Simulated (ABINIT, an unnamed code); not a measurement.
# Excitons of BaZnBO3F (P-6): kernels and approximations, part 3 of 3

Wanted: excitons and ε₂ of BaZnBO3F (P-6).

ABINIT 10.8.3 and the unnamed code; LDA and many-body steps on it, plane waves. Known limits of the many-body steps: not at the basis limit; d shell near the gap, gap tends to lie low; no spin-orbit coupling; coarse k mesh; bindings not settled in the k mesh.

So far. Step 11 (Empty states on the mesh, 3×3×4 mesh, 48 bands): On this mesh the gap is 3.871 eV.

### Step 12. Denser, shifted k mesh (3×3×4)

This step: Bethe-Salpeter equation on LDA with a scissors shift, plane waves, norm-conserving pseudopotentials.

The input, run.abi:

```
acell 3*1.0 Angstrom
rprim 
  5.065789999979 0.000000000005 0.000000000000
  -2.532894999994 4.387102830216 0.000000000000
  0.000000000000 0.000000000000 4.279990000000
ntypat 5
znucl 56 30 5 8 9
natom 7
typat 1 2 3 4 4 4 5
xred 
  0.000000000000 0.000000000000 0.000000000000
  0.333333333333 0.666666666667 0.500000000000
  0.666666666667 0.333333333333 0.500000000000
  0.386200000000 0.313000000000 0.500000000000
  0.926800000000 0.613800000000 0.500000000000
  0.687000000000 0.073200000000 0.500000000000
  0.333333333333 0.666666666667 0.000000000000
pp_dirpath "pseudos"
pseudos "Ba.upf, Zn.upf, B.upf, O.upf, F.upf"
ecut 36
ngkpt 3 3 4
nshiftk 1
shiftk 0.11 0.21 0.31
kptopt 3
chksymbreak 0
istwfk *1
occopt 1
irdwfk 1
optdriver 99
bs_calctype 1
mbpt_sciss 2.233 eV
bs_loband 16
nband 37
bs_exchange_term 1
bs_coulomb_term 21
bs_coupling 0
bs_algorithm 2
bs_freq_mesh 0 13 0.1 eV
zcut 0.15 eV
ecuteps 3
ecutwfn 18
inclvkb 2
mdf_epsinf 3.1
irdden 1
bs_haydock_niter 300
bs_haydock_tol -0.02 0
indata_prefix "in"
outdata_prefix "out"
tmpdata_prefix "tmp"
```

Started as:

```console
OMP_NUM_THREADS=1 mpirun -n 4 abinit run.abi > log
```

Numbers of over 12 decimals in the logs are rounded to 6 here.

The log of the run:

```text
.Version 10.8.3 of ABINIT. v10.8.2 released Aug 2026.

 Symmetries : space group P-6 (#174); Bravais hP (primitive hexag.)
[... echo of the input left out ...]
== DATASET  1 ==================================================================
-   mpi_nproc: 4, omp_nthreads: 1 (-1 if OMP is not activated)

--- !DatasetInfo
iteration_state: {dtset: 1, }
dimensions: {natom: 7, nkpt: 36, mband: 37, nsppol: 1, nspinor: 1, nspden: 1, mpw: 2360, }
cutoff_energies: {ecut:  18.0, pawecutdg:  -1.0, }
[...]
0.1000   2.2631   0.0006   1.9913   0.0003   2.2225   0.0005
   0.2000   2.2637   0.0012   1.9916   0.0006   2.2230   0.0011
[...]
0.8000   2.2761   0.0050   1.9972   0.0023   2.2341   0.0045
   0.9000   2.2797   0.0057   1.9989   0.0026   2.2372   0.0051

== END DATASET(S) ==============================================================
================================================================================

 -outvars: echo values of variables after computation  --------
           etotal      0.0000000000E+00
            nband          37
             nkpt          36
          spgroup         174
 [... the other variables as echoed above ...]

 Calculation completed.
```

Numbers from this step:

- direct gap of the transition levels: 6.673 eV
- transitions in the window: 4032
- Coulomb term of one mesh cell: 0.8765 eV

The ε₂ has structure finer than the step of the table below, so its rows give means over 0.25 eV, whole bins alone (the curve runs from 0 to 13 eV). Peaks (eV: height): BSE 5.800: 1.48, 7.500: 3.44, 8.900: 3.72; no electron-hole interaction 9.300: 3.07, 10.400: 3.70; Kohn-Sham, no shift 7.100: 3.11, 8.200: 3.68.

Mean over the three Cartesian directions of q; broadening 0.15 eV; transition window only. Limits: finite bands, cutoff and mesh; d shell near the gap, gap tends to lie low; no spin-orbit coupling; coarse k mesh; exciton not shown settled in the k mesh. The ε₂ by photon energy; means over each step:

```csv
photon energy (eV),BSE,no electron-hole interaction,"Kohn-Sham, no shift"
0.25,0.00138,7.2e-4,0.00155
0.50,0.00277,0.00142,0.00311
0.75,0.00420,0.00212,0.00473
1.00,0.00569,0.00286,0.00642
1.25,0.00727,0.00362,0.00819
1.50,0.00892,0.00441,0.0101
1.75,0.0107,0.00524,0.0123
2.00,0.0127,0.00613,0.0146
2.25,0.0149,0.00706,0.0173
2.50,0.0174,0.00805,0.0205
2.75,0.0203,0.00913,0.0242
3.00,0.0235,0.0103,0.0288
3.25,0.0275,0.0116,0.0348
3.50,0.0322,0.0131,0.0430
3.75,0.0380,0.0147,0.0557
4.00,0.0455,0.0166,0.0814
4.25,0.0554,0.0187,0.165
4.50,0.0694,0.0212,0.304
4.75,0.0906,0.0241,0.344
5.00,0.128,0.0277,0.434
5.25,0.209,0.0322,0.476
5.50,0.504,0.0381,0.567
5.75,1.23,0.0463,0.741
6.00,1.03,0.0595,1.01
6.25,1.16,0.0864,1.66
6.50,1.49,0.177,1.83
6.75,2.18,0.309,2.25
7.00,2.46,0.352,2.87
7.25,2.70,0.441,2.83
7.50,3.32,0.480,2.65
7.75,3.24,0.581,3.05
8.00,3.10,0.752,3.46
8.25,2.82,1.06,3.50
8.50,2.95,1.68,3.16
8.75,3.43,1.84,3.29
9.00,3.63,2.29,3.34
9.25,3.23,2.91,3.05
9.50,2.65,2.80,2.92
9.75,2.24,2.66,2.90
10.00,2.15,3.09,2.64
10.25,2.18,3.49,2.29
10.50,2.01,3.47,2.02
10.75,1.92,3.15,1.73
11.00,1.81,3.30,1.49
11.25,1.70,3.33,1.23
11.50,1.55,3.04,1.09
11.75,1.29,2.92,0.980
12.00,1.04,2.90,0.956
12.25,0.879,2.62,0.839
12.50,0.786,2.27,0.732
12.75,0.691,2.01,0.636
```

### Step 13. Two recursion steps

Edit run.abi of step 12 so:

```diff
@@ -20,6 +20,6 @@
 ecut 36
-ngkpt 3 3 4
+ngkpt 3 3 2
 nshiftk 1
-shiftk 0.11 0.21 0.31
-kptopt 3
+shiftk 0 0 0
+kptopt 1
 chksymbreak 0
@@ -31,17 +31,15 @@
 mbpt_sciss 2.233 eV
-bs_loband 16
-nband 37
+bs_loband 25
+nband 31
 bs_exchange_term 1
-bs_coulomb_term 21
+bs_coulomb_term 11
 bs_coupling 0
 bs_algorithm 2
-bs_freq_mesh 0 13 0.1 eV
+bs_freq_mesh 0 9 0.05 eV
 zcut 0.15 eV
-ecuteps 3
+ecuteps 3.6
 ecutwfn 18
 inclvkb 2
-mdf_epsinf 3.1
-irdden 1
-bs_haydock_niter 300
-bs_haydock_tol -0.02 0
+irdscr 1
+bs_haydock_niter 2
 indata_prefix "in"
```

The log of the run:

```text
.Version 10.8.3 of ABINIT. v10.8.2 released Aug 2026.

 Symmetries : space group P-6 (#174); Bravais hP (primitive hexag.)
[... echo of the input left out ...]
== DATASET  1 ==================================================================
-   mpi_nproc: 4, omp_nthreads: 1 (-1 if OMP is not activated)

--- !DatasetInfo
iteration_state: {dtset: 1, }
dimensions: {natom: 7, nkpt: 6, mband: 31, nsppol: 1, nspinor: 1, nspden: 1, mpw: 2367, }
cutoff_energies: {ecut:  18.0, pawecutdg:  -1.0, }
electrons: {nelect:   5.80000000E+01, charge:   0.00000000E+00, occopt:   1.00000000E+00, tsmear:   1.00000000E-02, }

 Exciton: Calculation of dielectric properties by solving the Bethe-Salpeter equation
 in frequency domain and reciprocal space on a transitions basis set.
 Based on a program developed by L. Reining, V. Olevano, F. Sottile,
 S. Albrecht, and G. Onida. Incorporated in ABINIT by M. Giantomassi.

.Using double precision arithmetic ; gwpc =  8

[... cell and pseudopotentials left out ...]
--------------------------------------------------------------------------------

 ==== K-mesh for the wavefunctions ====
 Number of points in the irreducible wedge :     6
[... list of points left out ...]
 Together with  6 symmetry operations and time-reversal symmetry
 yields    18 points in the full Brillouin Zone.

 ==== Q-mesh for the screening function ====
 Number of points in the irreducible wedge :     6
[... list of points left out ...]
 Together with  6 symmetry operations and time-reversal symmetry
 yields    18 points in the full Brillouin Zone.

 vcoul_init : cutoff-mode = AUXILIARY_FUNCTION
 q-points for optical limit:   1
     1)      0.000010    0.000020    0.000030
 setmesh: FFT mesh size selected  =    24x   24x   24
          total number of points  =        13824

[...]
q = (  1.319462  0.000000  0.000000) [r.l.u.]
 q = (  0.000000  1.319462  0.000000) [r.l.u.]
 q = (  0.000000  0.000000  1.287247) [r.l.u.]
 q = (  1.523583 -0.761792  0.000000) [r.l.u.]
 q = (  0.000000  1.319462  0.000000) [r.l.u.]
 q = (  0.000000  0.000000  1.287247) [r.l.u.]
 Number of electrons calculated from density =   57.7708; Expected =   58.0000
 average of density, n =  0.090000
 r_s =    1.3843
 omega_plasma =   28.9386 [eV]

. Writing resonant excitonic Hamiltonian on file out_BSR; file size=   0.00 [Gb].
 Writing KS-RPA macroscopic dielectric function without local fields to file: out_RPA_NLF_MDF
 Writing GW-RPA macroscopic dielectric function without local fields to file: out_GW_NLF_MDF
 WARNING: Haydock algorithm did not converge within   2.00E-02 after 2 iterations.
 WARNING: Haydock algorithm did not converge within   2.00E-02 after 2 iterations.
 WARNING: Haydock algorithm did not converge within   2.00E-02 after 2 iterations.
 WARNING: Haydock algorithm did not converge within   2.00E-02 after 2 iterations.
 WARNING: Haydock algorithm did not converge within   2.00E-02 after 2 iterations.
 WARNING: Haydock algorithm did not converge within   2.00E-02 after 2 iterations.
 Writing EXC Macroscopic dielectric function to file: out_EXC_MDF

 Macroscopic dielectric function:
 omega [eV] <KS_RPA_nlf>  <GW_RPA_nlf>  <BSE>
   0.0000   1.3311   0.0000   1.2445   0.0000   1.1805   0.0000
   0.0500   1.3311   0.0001   1.2445   0.0001   1.1805  -0.0000
   0.1000   1.3312   0.0003   1.2445   0.0001   1.1805  -0.0000
[...]
0.4000   1.3326   0.0011   1.2450   0.0004   1.1804  -0.0000
   0.4500   1.3329   0.0012   1.2452   0.0005   1.1804  -0.0000

== END DATASET(S) ==============================================================
================================================================================

 -outvars: echo values of variables after computation  --------
           etotal      0.0000000000E+00
            nband          31
             nkpt           6
          spgroup         174
 [... the other variables as echoed above ...]

 Calculation completed.
```

The run ended normally, though the input holds a fault or crude settings.

The fault put into this input: two recursion steps.

### Step 14. The runs together

```csv
run,mesh,transitions,broadening (eV),direct gap (eV),lowest state (eV),binding (eV),mesh cell's term (eV),tallest peak (eV),height
triplet (no exchange term),3×3×2,486,0.15,6.421,5.332,1.089,1.180,-,-
beyond Tamm-Dancoff,3×3×2,486,0.15,6.421,5.380,1.041,1.180,7.70,2.81
model screening,3×3×2,1764,0.15,6.421,-,-,1.104,8.70,4.58
"denser, shifted k mesh (3×3×4)",3×3×4,4032,0.15,6.673,-,-,0.877,8.90,3.72
"denser, shifted k mesh (3×3×4)",3×3×4,4032,0.15,6.673,-,-,0.877,8.90,3.72
```

### Step 15. Results

| Property | Result |
| --- | --- |
| triplet (no exchange term) | lowest state 5.332 eV (not settled in the k mesh) |
| beyond Tamm-Dancoff | lowest state 5.380 eV (not settled in the k mesh) |
| model screening | tallest peak 8.7 eV |
| denser, shifted k mesh (3×3×4) | tallest peak 8.9 eV |
| denser, shifted k mesh (3×3×4) | tallest peak 8.9 eV |

**Reading.** On the 3×3×2 mesh the lowest exciton lies at 5.332 eV, 1.089 eV below the direct gap; one cell of the mesh carries a screened Coulomb term of 1.18 eV by a cubic estimate, rough for this lattice, so this binding is not shown settled. The rigid shift leaves the direct gap −0.14 eV from the G0W0 value, so all exciton energies with it are off by about as much; bindings are little touched. Beyond Tamm-Dancoff, against «triplet (no exchange term)»: the lowest state moves by +0.048 eV (keys changed: bs_exchange_term and bs_coupling). Denser, shifted k mesh (3×3×4), against «model screening (3×3×2)»: the tallest peak goes from 8.70 eV to 8.90 eV (keys changed: ngkpt, shiftk, kptopt, nband, bs_freq_mesh, ecuteps and the band window). Denser, shifted k mesh (3×3×4), against «denser, shifted k mesh (3×3×4)»: the tallest peak stays. For «beyond Tamm-Dancoff» the program prints the energy to 0.01 eV alone, so further digits and smaller shifts mean nothing. A rigid shift treats all transitions alike. In the G0W0 table the openings from the upper filled bands to the empty bands at the same k run from +2.23 to +3.09 eV (median +2.64), where the shift is +2.23 eV, so peaks stand off by such differences. Lines within a few meV of each other can be one level split by numerical noise, or distinct levels. Screening is static and electronic alone, and only transitions inside the band window count. The 3×3×2 mesh is coarse for this cell, which bears on the long-range parts of exchange and screening. A d shell, filled or nearly so, lies near the gap. One-shot GW converges very slowly in bands there, not always from below, and on a semilocal start the gap tends to come out low; starts rich in exact exchange can overshoot instead. The many-body steps are scalar-relativistic: spin-orbit coupling is not in them.

[Paths, hosts, dates, memory and timing lines, banners, echoed tables and standing remarks are left out of the program output.]

[Logs are printed without paths, hosts, clocks, repeated set-up lines and the standing remarks that a program may print on its own settings, such as how far it seeks lower states.]

[Runs of the session that timed out or met a known fault of the program may be left out.]

[Hosts, paths, dates, database ids (printed as entryN), source tags and the programs' standing remarks are cut or masked in the printed files.]

[G0W0 gaps are taken among the corrected bands and points alone; a level outside them can change the order at an edge.]

[Where the unnamed code stands beside ABINIT at settings called matched, ABINIT's density can come from a denser mesh and the files from another edition; pairs whose starting gaps differed by over 0.03 eV were left out, so agreement reads better than it is.]
